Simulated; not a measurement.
# The vacancy V_F in KZnF3 (Pm-3m) at charge +1, part 2 of 2

Aim: the structure, spin and electronic states of V_F in KZnF3 (Pm-3m) with charge +1. The model is a cell of 40 host atoms with 1 F taken out.

Plane-wave PAW DFT, r2SCAN; relaxation and single points of a defect supercell at fixed charge in a uniform background.

So far: The starting structure; Geometry, r2SCAN.

**3. Single point**

Level of this step: plane-wave PAW DFT, r2SCAN; single point of a charged defect supercell on the structure relaxed with r2SCAN.

Defect states can disperse in a cell of this size, so the energy is taken again at a 2×2×2 shifted mesh, on the relaxed structure. This run also reports how far each state near the gap is spread.

The sampling is now a 2×2×2 shifted mesh.

The input, qp1.point/input.yaml:

```yaml
crystal:
  checkpoint: "../qp1.relax.run"
  host: checkpoint
total_charge: 1
basis:
  ecutwfc: 500
  xc_grid: 2
hamiltonian:
  xc: r2scan
kpoints:
  mp_grid: { grid: [2, 2, 2], shift: [0.5, 0.5, 0.5] }
scf:
  occupations: { method: fermi_dirac, width: 0.01 }
  max_iter: 100
output:
  forces: true
  eigenvalues: true
  charged_corrections:
    epsilon: 2.43
    static_epsilon: 9.81
    defect_position: [0.25, 0.5, 0.25]
  eigenstates: { localisation: true }
  populations: true
  band_densities: [{ bands: [v1, v1] }, { bands: [c1, c1] }]
  write_density: true
  write_potential: true
  volumetric_format: npy
checkpoint:
  read: "../qp1.relax.run"
  write: "../qp1.point.run"
  compress: false
  write_wavefunctions: false
  write_every: 100000
```

The run is started by

```
$ dft run input.yaml --threads 4 --pin off --max-ram 6594MiB --backend cpu --events-out ev --progress --plain --runs-dir out
```

Numbers of over 12 decimals in the logs are rounded to 6 here.

Output:

```text
[...]
crystal.checkpoint: the structure is that of <dir>, a `relax` run, at its step 5: its result, under r2scan at a charge of 1 e; 39 atoms read, 0 with a starting moment; crystal.structure_sha256 for this input is
[...]
Crystal: 39 atoms, lattice volume = 530.186 Å³
Basis set: ecut = 500 eV, 13397 PW (Γ), exchange–correlation on 120×120×120 points (8 copies of the dense FFT grid, shifted against one another)
Bands: 203, of which v1, the nominal top of the filled ones, is band 164 counted from 1 (163 counted from 0)
Symmetry: 1 space group operations
[...]
k-points: 4 of 8 (time reversal used)
[...]
SCF iter   7: F=-57617.912221 eV  HF=-57617.912221 eV  |F-HF|=9.22e-9  |Δ(HF+E_count)|=   3.53e-9  Δρ=1.88e-6  dr2=1.62e-8  dr2_τ=9.05e-10  ethr=3.05e-11  ⟨swp⟩=15.0  Hψ=6077  notcnv=0
SCF 1 converged in 7 iterations: F = -57617.912221 eV  dr2 = 1.62e-8
[...]
SCF converged after 7 iterations
Free energy (F): -57617.912221 eV
[...]
Internal energy: -57617.912221 eV  (E = F + TS)
E sigma→0 (E₀):  -57617.912221 eV
Fermi energy:    5.853092 eV
[...]
--- Forces (eV/Å), atoms counted from 1 ---
  atom   1  K     -0.00347837    -0.00012125    -0.00417502
  atom   2  Zn    -0.00039431    -0.00810027     0.00071937
  atom   3  F      0.01482106     0.00181453     0.00090920
  [... 1 atom left out ...]
  atom   5  F      0.00030327     0.00170495     0.01679277
  [... 4 atoms left out ...]
  atom  10  F      0.00072000     0.00242670    -0.01651665
  [... 1 atom left out ...]
  atom  12  Zn    -0.00023140     0.00353140     0.00050013
  atom  13  F      0.01711851    -0.00202182    -0.00089114
  atom  14  F      0.00002927    -0.00078602     0.01417103
  [... 4 atoms left out ...]
  atom  19  F      0.00038340    -0.00112164    -0.01521797
  [... 2 atoms left out ...]
  atom  22  F     -0.01364608     0.00239827    -0.00157051
  [... 9 atoms left out ...]
  atom  32  F     -0.01641763    -0.00241774    -0.00001847
  [... 7 atoms left out ...]
  max |Σ_I F_I| component: 5.56e-3 eV/Å
--- Charged-cell corrections in eV (Makov–Payne, q = +1.000 e, ε = 2.430 of the electrons, 9.810 with the ions) ---
[...]
E_corr1          = +1.038670  (monopole, q²α_M/2εL)
  F Makov-Payne    = n/a  (the rows are of the electrons' constant alone; dft place-levels tells what screens the charge)
[...]
--- Band table (eV) ---
[...]
[... further k-points left out ...]
--- Löwdin populations: 39 sites ---
  site symbol       q [e]
     0      K      8.1753
     1     Zn     10.4064
     2      F      7.7359
  [... 1 atom left out ...]
     4      F      7.7359
  [... 4 atoms left out ...]
     9      F      7.7359
  [... 1 atom left out ...]
    11     Zn     10.4064
    12      F      7.7359
    13      F      7.7359
  [... 4 atoms left out ...]
    18      F      7.7359
  [... 2 atoms left out ...]
    21      F      7.7359
  [... 9 atoms left out ...]
    31      F      7.7359
  [... 7 atoms left out ...]
  spilling = 0.004165 (of n_electrons = 328.000000)
--- Band densities, each state counted as filled ---
  window                                       electrons  max residual (eV)  cut levels
  bands: [v1, v1]                               2.000000            9.2e-10           0
  bands: [c1, c1]                               2.000000             1.7e-4           0
```

The job ended after 45 s (4 threads of Arm Neoverse V2, shared host; peak memory 2.7 GiB).

Under r2SCAN at a 2×2×2 shifted mesh the largest force component on this structure is 0.02 eV/Å.

States next to the filling edge at the first k-point, on the run's own zero (eigenstates.tsv). The participation number counts the atoms that a state is spread over, of 39; bands count from 0.

```csv
spin,band,energy (eV),occupation,participation,largest share on,share
both,158,2.518,2.00,21.7,Zn2,0.09
both,159,2.702,2.00,20.4,Zn16,0.08
both,160,3.187,2.00,17.9,Zn12,0.10
both,161,3.243,2.00,23.0,Zn2,0.06
both,162,3.337,2.00,13.5,Zn26,0.13
both,163,3.354,2.00,17.2,Zn21,0.08
both,164,8.350,0.00,15.0,Zn2,0.15
both,165,9.658,0.00,25.3,Zn2,0.09
both,166,10.308,0.00,21.9,Zn12,0.11
both,167,10.566,0.00,20.4,Zn31,0.09
both,168,11.279,0.00,27.0,Zn36,0.08
```

Under r2SCAN at the first k-point of a 2×2×2 shifted mesh, the highest filled state is spread over 17 of 39 atoms, and the lowest empty one, 5.00 eV above it, is spread over 15 of 39 atoms.

Valence electrons by atom (Löwdin), nearest atoms first, with the excess over far atoms of the same element, which can also hold differences between inequivalent host sites (the log counts sites from 0):

```csv
atom,distance from the centre (Å),electrons,excess
Zn2,2.11,10.406,0.003
Zn12,2.11,10.406,0.003
F14,2.71,7.736,-0.004
F5,2.71,7.736,-0.004
F3,2.72,7.736,-0.004
F13,2.72,7.736,-0.004
F22,2.72,7.736,-0.004
F32,2.72,7.736,-0.004
```

Smooth density of the highest filled band in the bc plane at fractional x = 0.250, through the centre, with atoms of Zn and F within 0.45 Å of it.

Ten steps, logarithmic in the rise over the least value, from '_' (0.00 Å⁻³) to '@' (0.58 Å⁻³), each cell a mean:
```
............::..................::............
..............................................
..............................................
..::......____......::..::::......__......::::
==++--::==**##++::--++++++==::--**##++--::==++
####----**@@@@##----##%%%%**::++%%@@%%++::++%%
==++--::==****==::::++++++==::--++##++--::==++
..::......____......::..::::....______....::::
..............................................
..............................................
............::..................::::..........
............::....................::..........
............::....................::..........
..............................................
..............................................
..............................................
..........::::....................::::........
..........::::....................::::........
..............................................
..............................................
..............................................
............::....................::..........
............::....................::..........
```
Columns run along b (8.1 Å), rows up along c (8.1 Å). Atoms in or near the plane, at fractional coordinates: Zn at (0.24, 0.25), F at (0.00, 0.25), F at (0.27, 0.01), Zn at (0.25, 0.75), F at (0.00, 0.75), F at (0.27, 0.49), Zn at (0.76, 0.25), F at (0.73, 0.01), Zn at (0.75, 0.75), F at (0.50, 0.75), F at (0.73, 0.49).

Smooth density of the lowest empty band in the bc plane at fractional x = 0.250, through the centre, with atoms of Zn and F within 0.45 Å of it.

Values in units of 1e-2 Å⁻³, 12 rows by 16 columns, each cell a mean:
```
0.1 0.2 0.3 0.7 1.0 0.2 0.1 0.2 0.2 0.2 0.1 0.6 1.0 0.4 0.2 0.1
0.1 0.2 0.6 0.9 0.9 0.6 0.3 0.1 0.1 0.1 0.5 0.8 0.9 0.8 0.3 0.1
1.8 0.3 0.7 0.4 0.0 0.7 0.3 0.8 1.4 0.2 0.7 0.3 0.0 0.8 0.3 1.2
0.9 0.2 0.7 0.6 0.3 0.7 0.3 0.5 0.8 0.1 0.6 0.5 0.4 0.8 0.3 0.6
0.1 0.2 0.5 0.9 0.9 0.5 0.2 0.1 0.1 0.2 0.4 0.7 0.9 0.7 0.3 0.1
0.1 0.2 0.2 0.6 2.5 0.7 0.1 0.3 0.4 0.2 0.2 2.2 1.3 0.3 0.2 0.1
0.1 0.2 0.1 0.8 6.9 1.7 0.5 1.2 1.3 0.8 0.5 6.3 2.7 0.1 0.2 0.1
0.1 0.2 0.5 1.1 1.7 2.7 3.6 3.9 4.0 3.8 3.1 2.0 1.4 0.7 0.3 0.1
1.5 0.3 0.5 1.9 1.9 5.5 7.6 6.7 6.6 7.3 7.0 2.5 2.2 0.9 0.2 1.0
0.7 0.2 0.6 1.7 2.4 5.2 6.7 6.1 6.0 6.5 6.3 3.1 2.1 0.9 0.2 0.5
0.1 0.2 0.4 0.6 1.1 1.4 2.3 2.9 2.9 2.5 1.7 1.2 0.8 0.5 0.2 0.1
0.1 0.2 0.1 0.8 8.1 2.2 0.3 0.8 0.9 0.5 0.5 7.7 3.0 0.1 0.1 0.1
```
Columns run along b (8.1 Å), rows up along c (8.1 Å). Atoms in or near the plane, at fractional coordinates: Zn at (0.24, 0.25), F at (0.00, 0.25), F at (0.27, 0.01), Zn at (0.25, 0.75), F at (0.00, 0.75), F at (0.27, 0.49), Zn at (0.76, 0.25), F at (0.73, 0.01), Zn at (0.75, 0.75), F at (0.50, 0.75), F at (0.73, 0.49).

Valence density in the bc plane at fractional x = 0.250, through the centre, with atoms of Zn and F within 0.45 Å of it. It is the smooth field of the valence electrons, not physical close to the nuclei.

Ten steps, logarithmic in the rise over the least value, from '_' (0 e/Å³) to '@' (34 e/Å³), each cell a mean:
```
________::++**++::__________..--****==..______
________..::--::..____________..----::________
..________......______..________......________
--::..__..----::....::----..__..::--::..__..--
**==::..--####==..::==****--..::**%%**::..--++
##++::::++@@@@**::::++####==::--%%@@##--::==**
**==::..--####==..::==**++--..::++##++::..--++
--::..__..----::__..::--::..__..::--::..__..::
__________......________________......________
________..----::..____________::----::..______
________::++**++::__________..==****==..______
______..--**##**--__________..==####++::______
________::++**==::__________..--++**==..______
________..::--::..____________..::--::________
::..____..::::..________________..::....__....
++--....--++++::______________..--++++::..::==
##++::::**@@%%==..____________::**@@%%==::==**
##++::::**@@%%==..____________::**@@%%==::--**
==--....--++==::______________..--++==::..::==
....____..::::..________________..::....____..
________..::--::..____________..----::..______
________::++**++::__________..--++**==..______
______..--**##**--__________..==####++::______
```
Columns run along b (8.1 Å), rows up along c (8.1 Å). Atoms in or near the plane, at fractional coordinates: Zn at (0.24, 0.25), F at (0.00, 0.25), F at (0.27, 0.01), Zn at (0.25, 0.75), F at (0.00, 0.75), F at (0.27, 0.49), Zn at (0.76, 0.25), F at (0.73, 0.01), Zn at (0.75, 0.75), F at (0.50, 0.75), F at (0.73, 0.49).

**4. A run that was set up wrongly**

The same state is set up once more, with less care.

The input, qp1.try2/input.yaml:

```yaml
crystal:
  lattice:
    - [8.09361684, 0.0, 0.0]
    - [0.0, 8.09361684, 0.0]
    - [0.0, 0.0, 8.09361684]
  atoms:
    - { symbol: K, position: [-0.00468106, -8.001e-05, -0.00353913] }
    - { symbol: Zn, position: [0.24962682, 0.23933886, 0.25077569] }
    - { symbol: F, position: [0.007066, 0.2681272, 0.25078835] }
[... 1 atom line left out ...]
    - { symbol: F, position: [0.24978201, 0.26767488, 0.00808874] }
[... 4 atom lines left out ...]
    - { symbol: F, position: [0.24961901, 0.26700867, 0.49354048] }
    - { symbol: K, position: [-0.0095472, 0.49990847, -0.008378] }
    - { symbol: Zn, position: [0.2495882, 0.76072558, 0.25074552] }
    - { symbol: F, position: [0.0069282, 0.73204639, 0.25090034] }
    - { symbol: F, position: [0.24969995, 0.73194537, 0.00819301] }
[... 4 atom lines left out ...]
    - { symbol: F, position: [0.24968799, 0.73256092, 0.49339383] }
[... 2 atom lines left out ...]
    - { symbol: F, position: [0.49229982, 0.26697224, 0.25104481] }
[... 7 atom lines left out ...]
    - { symbol: K, position: [0.5088472, 0.49991602, -0.00825004] }
[... 1 atom line left out ...]
    - { symbol: F, position: [0.49239343, 0.733194, 0.25088978] }
[... 6 atom lines left out ...]
    - { symbol: F, position: [0.74972984, 0.75212797, 0.49943704] }
  host:
    repeats: [2, 2, 2]
    atoms:
      - { symbol: K, position: [0.0, 0.0, 0.0] }
      - { symbol: Zn, position: [0.5, 0.5, 0.5] }
      - { symbol: F, position: [0.0, 0.5, 0.5] }
      - { symbol: F, position: [0.5, 0.0, 0.5] }
      - { symbol: F, position: [0.5, 0.5, 0.0] }
total_charge: 1
basis:
  ecutwfc: 500
  xc_grid: 2
  ecutrho_ratio: 2
hamiltonian:
  xc: r2scan
kpoints:
  mp_grid: { grid: [1, 1, 1] }
scf:
  occupations: { method: fixed }
  max_iter: 60
output:
  forces: true
  eigenvalues: true
  charged_corrections:
    epsilon: 2.43
    static_epsilon: 9.81
    defect_position: [0.25, 0.5, 0.25]
```

Output:

```text
[...]
Warning: basis.ecutrho_ratio = 2 (ecutrho = 1000 eV) is below the records' recommended 2000 eV
settings of this run that can trade accuracy for cost: basis.ecutrho_ratio < 4. Do not mix this run's numbers with those of runs without the same settings; the input reference describes each key
[...]
Crystal: 39 atoms, lattice volume = 530.186 Å³
Basis set: ecut = 500 eV, 13397 PW (Γ), exchange–correlation on 100×100×100 points (8 copies of the dense FFT grid, shifted against one another)
Bands: 203, of which v1, the nominal top of the filled ones, is band 164 counted from 1 (163 counted from 0)
Symmetry: 1 space group operations
[...]
k-points: 1
[...]
SCF iter   1: F=—  HF=-57617.976069 eV  |F-HF|=—  |Δ(HF+E_count)|=         —  Δρ=2.24e-2  dr2=1.59e0  dr2_τ=7.11e-1  ethr=1.77e-3  ⟨swp⟩=4.0  Hψ=659  notcnv=0  defer=37
[...]
SCF iter   3: F=—  HF=-57617.923020 eV  |F-HF|=—  |Δ(HF+E_count)|=   3.94e-2  Δρ=3.81e-3  dr2=5.31e-2  dr2_τ=2.11e-4  ethr=3.22e-5  ⟨swp⟩=3.0  Hψ=279  notcnv=0  defer=24
automatic band count: iteration 3 solves 190 bands in place of 203: the levels show a gap, and the empty bands left out lie too high to hold charge; the band table lists the bands solved (type scf.n_extra_bands for more)
SCF iter   4: F=—  HF=-57617.913581 eV  |F-HF|=—  |Δ(HF+E_count)|=   9.44e-3  Δρ=8.20e-4  dr2=5.47e-3  dr2_τ=5.46e-4  ethr=1.62e-5  ⟨swp⟩=3.0  Hψ=279  notcnv=0  defer=24
[...]
SCF iter  10: F=-57617.914898 eV  HF=-57617.914898 eV  |F-HF|=1.40e-8  |Δ(HF+E_count)|=   5.11e-8  Δρ=3.19e-6  dr2=3.70e-8  dr2_τ=4.55e-9  ethr=3.05e-11  ⟨swp⟩=16.0  Hψ=1297  notcnv=0
SCF 1 converged in 10 iterations: F = -57617.914898 eV  dr2 = 3.70e-8
[...]
SCF converged after 10 iterations
Free energy (F): -57617.914898 eV
[...]
Internal energy: -57617.914898 eV  (E = F + TS)
E sigma→0 (E₀):  -57617.914898 eV
Fermi energy:    3.672956 eV
[...]
--- Forces (eV/Å), atoms counted from 1 ---
  atom   1  K     -0.00151064    -0.00017530    -0.00109020
  atom   2  Zn     0.00142271    -0.01721365    -0.00211047
  atom   3  F      0.00630445    -0.00157542     0.00106846
  [... 1 atom left out ...]
  atom   5  F      0.00030682    -0.00155933     0.00731612
  [... 4 atoms left out ...]
  atom  10  F      0.00080504    -0.00085385    -0.00653045
  [... 1 atom left out ...]
  atom  12  Zn     0.00176522     0.01230967    -0.00200534
  atom  13  F      0.00842184     0.00144854    -0.00074967
  atom  14  F     -0.00003143     0.00237763     0.00479021
  [... 4 atoms left out ...]
  atom  19  F      0.00038081     0.00213584    -0.00561603
  [... 2 atoms left out ...]
  atom  22  F     -0.00468680    -0.00030550    -0.00169263
  [... 9 atoms left out ...]
  atom  32  F     -0.00739987     0.00045240    -0.00010919
  [... 7 atoms left out ...]
  max |Σ_I F_I| component: 2.38e-3 eV/Å
[...]
E_corr1          = +1.038670  (monopole, q²α_M/2εL)
[...]
--- Band table (eV) ---
[...]
```

It took 6.9 s on 4 threads; peak memory 0.7 GiB.

The setting was moved on purpose (a density cutoff under four times the waves'), yet the run converged, and its energy lies within 1 meV an atom of the base run's, at the same geometry.

What was changed: basis.ecutrho_ratio = 2.

Its energy stands 0.027 eV above that of the sound run.

From the caveats of place-levels on the r2SCAN run of this state at a 2×2×2 shifted mesh, each cut to its opening words:

- charge +1: how wide its charge is, is not read beside other atoms or cores, and a band state would take no correction

**5. What came out**

```
charge                                                                 : +1
total moment                                                           : none, the run has no spin polarisation
energy gained in the first finished relaxation of this state as set up : 0.88 eV, from the randomly displaced start
largest displacement from the ideal sites                              : 0.16 Å
atoms nearest to the centre                                            : Zn 2.11, Zn 2.11, F 2.71, F 2.71, F 2.72, F 2.72, F 2.72, F 2.72, F 2.72, F 2.73 Å
correction by place-levels, image charge and alignment (r2SCAN)        : 0.03 eV
highest filled state at the first k-point                              : spread over 17 of 39 atoms
lowest empty state at the first k-point                                : 5.00 eV above it, spread over 15 of 39 atoms
```

In words: At charge +1 the cell relaxes by 0.88 eV from its start (a figure that depends in part on that start) in its first finished relaxation; after the last one (r2SCAN) atoms stand up to 0.16 Å from the ideal sites; at the first k-point the highest filled state is spread over 17 of 39 atoms and the lowest empty one lies 5.00 eV above it. place-levels (r2SCAN) holds charge +1 at 0 μB, and puts (+1/0) at 3.92 eV (no change of the lowest state) above the valence top, with a gap of 4.64 eV. The energy fell by 0.882 eV from the randomly displaced start; against the sites as typed, F3 ends farthest off, by 0.16 Å, once the mean shift is taken out. Limits: the images are only 8.1 Å apart; r2SCAN makes the gap too small and tends to spread out bound carriers.

[Logs are printed without paths, hosts, clocks, repeated set-up lines and the standing remarks that a program may print on its own settings, such as how far it seeks lower states.]

[Hosts, paths, dates, database ids (printed as entryN), source tags and the programs' standing remarks are cut or masked in the printed files.]

[A defect's name tells the site on which it was built; relaxed atoms can leave that site.]

[For some hosts the program warned that the k-mesh of the response run may be too coarse for force constants and the static dielectric constant; such warnings are not shown here.]
